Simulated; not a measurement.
# Calculated records

### λ, α²F and ρ(T) of TiTe2 (P-3m1)

The structure is trigonal, space group P-3m1 (No. 164). The conventional cell has a = 3.780 Å, b = 3.780 Å, c = 6.773 Å, α = 90.00°, β = 90.00°, γ = 120.00°. Nearest to Ti lie 6 Te at 2.78 Å. Nearest to Te lie 3 Ti at 2.78 Å. Farther neighbours and most contacts between anions are not listed.

```yaml
method: DFT PBE, scalar-relativistic, plane waves, PAW; PAW set soft_1
program: unnamed code
settings_of_one_run: cutoff 420 eV, 6×6×3 k-mesh, Methfessel-Paxton occupations, smearing width 0.2 eV, 12×12×8 scattering mesh, 3×3×1 q-mesh, PAW set soft 1
cost: 8 runs, 18 min in all on 4 threads of Arm Neoverse V1, shared host (the runs of this entry)
notes: The q mesh has one point along an axis, so branches along it are rough. The crystal may be a metal at this level alone. The resistivity is not converged: the component that moves most changes by 65 % between the two finest meshes at 300 K. This may be a metal at this level alone: the functional, the spin order or a missing U can close a gap that the real material has. In the run quoted no mode is imaginary at the wavevectors of the 3×3×1 mesh; wavevectors off that mesh are interpolated. The q mesh has a single point along one axis, so the branches along it come from the interpolation and are rough. Only scattering by harmonic phonons counts; impurities, grain boundaries and thermal expansion are left out.
run: PBE, q 3×3×1, k 6×6×3, scattering 12×12×8
coupling_constant_lambda: 0.310
log_mean_phonon_energy_omega_log: 14.1 meV
states_at_the_fermi_level: 0.743 states/eV/spin/cell
resistivity_at_300_k: 63.7, 63.7, 187 μΩ cm (xx, yy, zz)
drude_plasma_energy: 2.90, 2.90, 1.22 eV (xx, yy, zz)
resistivity_times_mean_free_path: 28.3, 28.3, 85.3 × 10⁻¹⁶ Ω m² (xx, yy, zz)
change_between_its_two_finest_scattering_meshes: λ 9 %, resistivity at 300 K 65 %
time_of_that_run: 96 s
```

On the last rung that gave a resistivity at the base settings (q 3×3×1, k 6×6×3, scattering 12×12×8), TiTe2 (P-3m1) has λ = 0.31 and a phonon-limited resistivity of 105 μΩ cm at 300 K. The coupling constant from the curve is λ = 0.31; modes below 15.1 meV give half.

[Logs are printed without paths, hosts, clocks, repeated set-up lines and the standing remarks that a program may print on its own settings, such as how far it seeks lower states.]

[Hosts, paths, dates, database ids (printed as entryN), source tags and the programs' standing remarks are cut or masked in the printed files.]
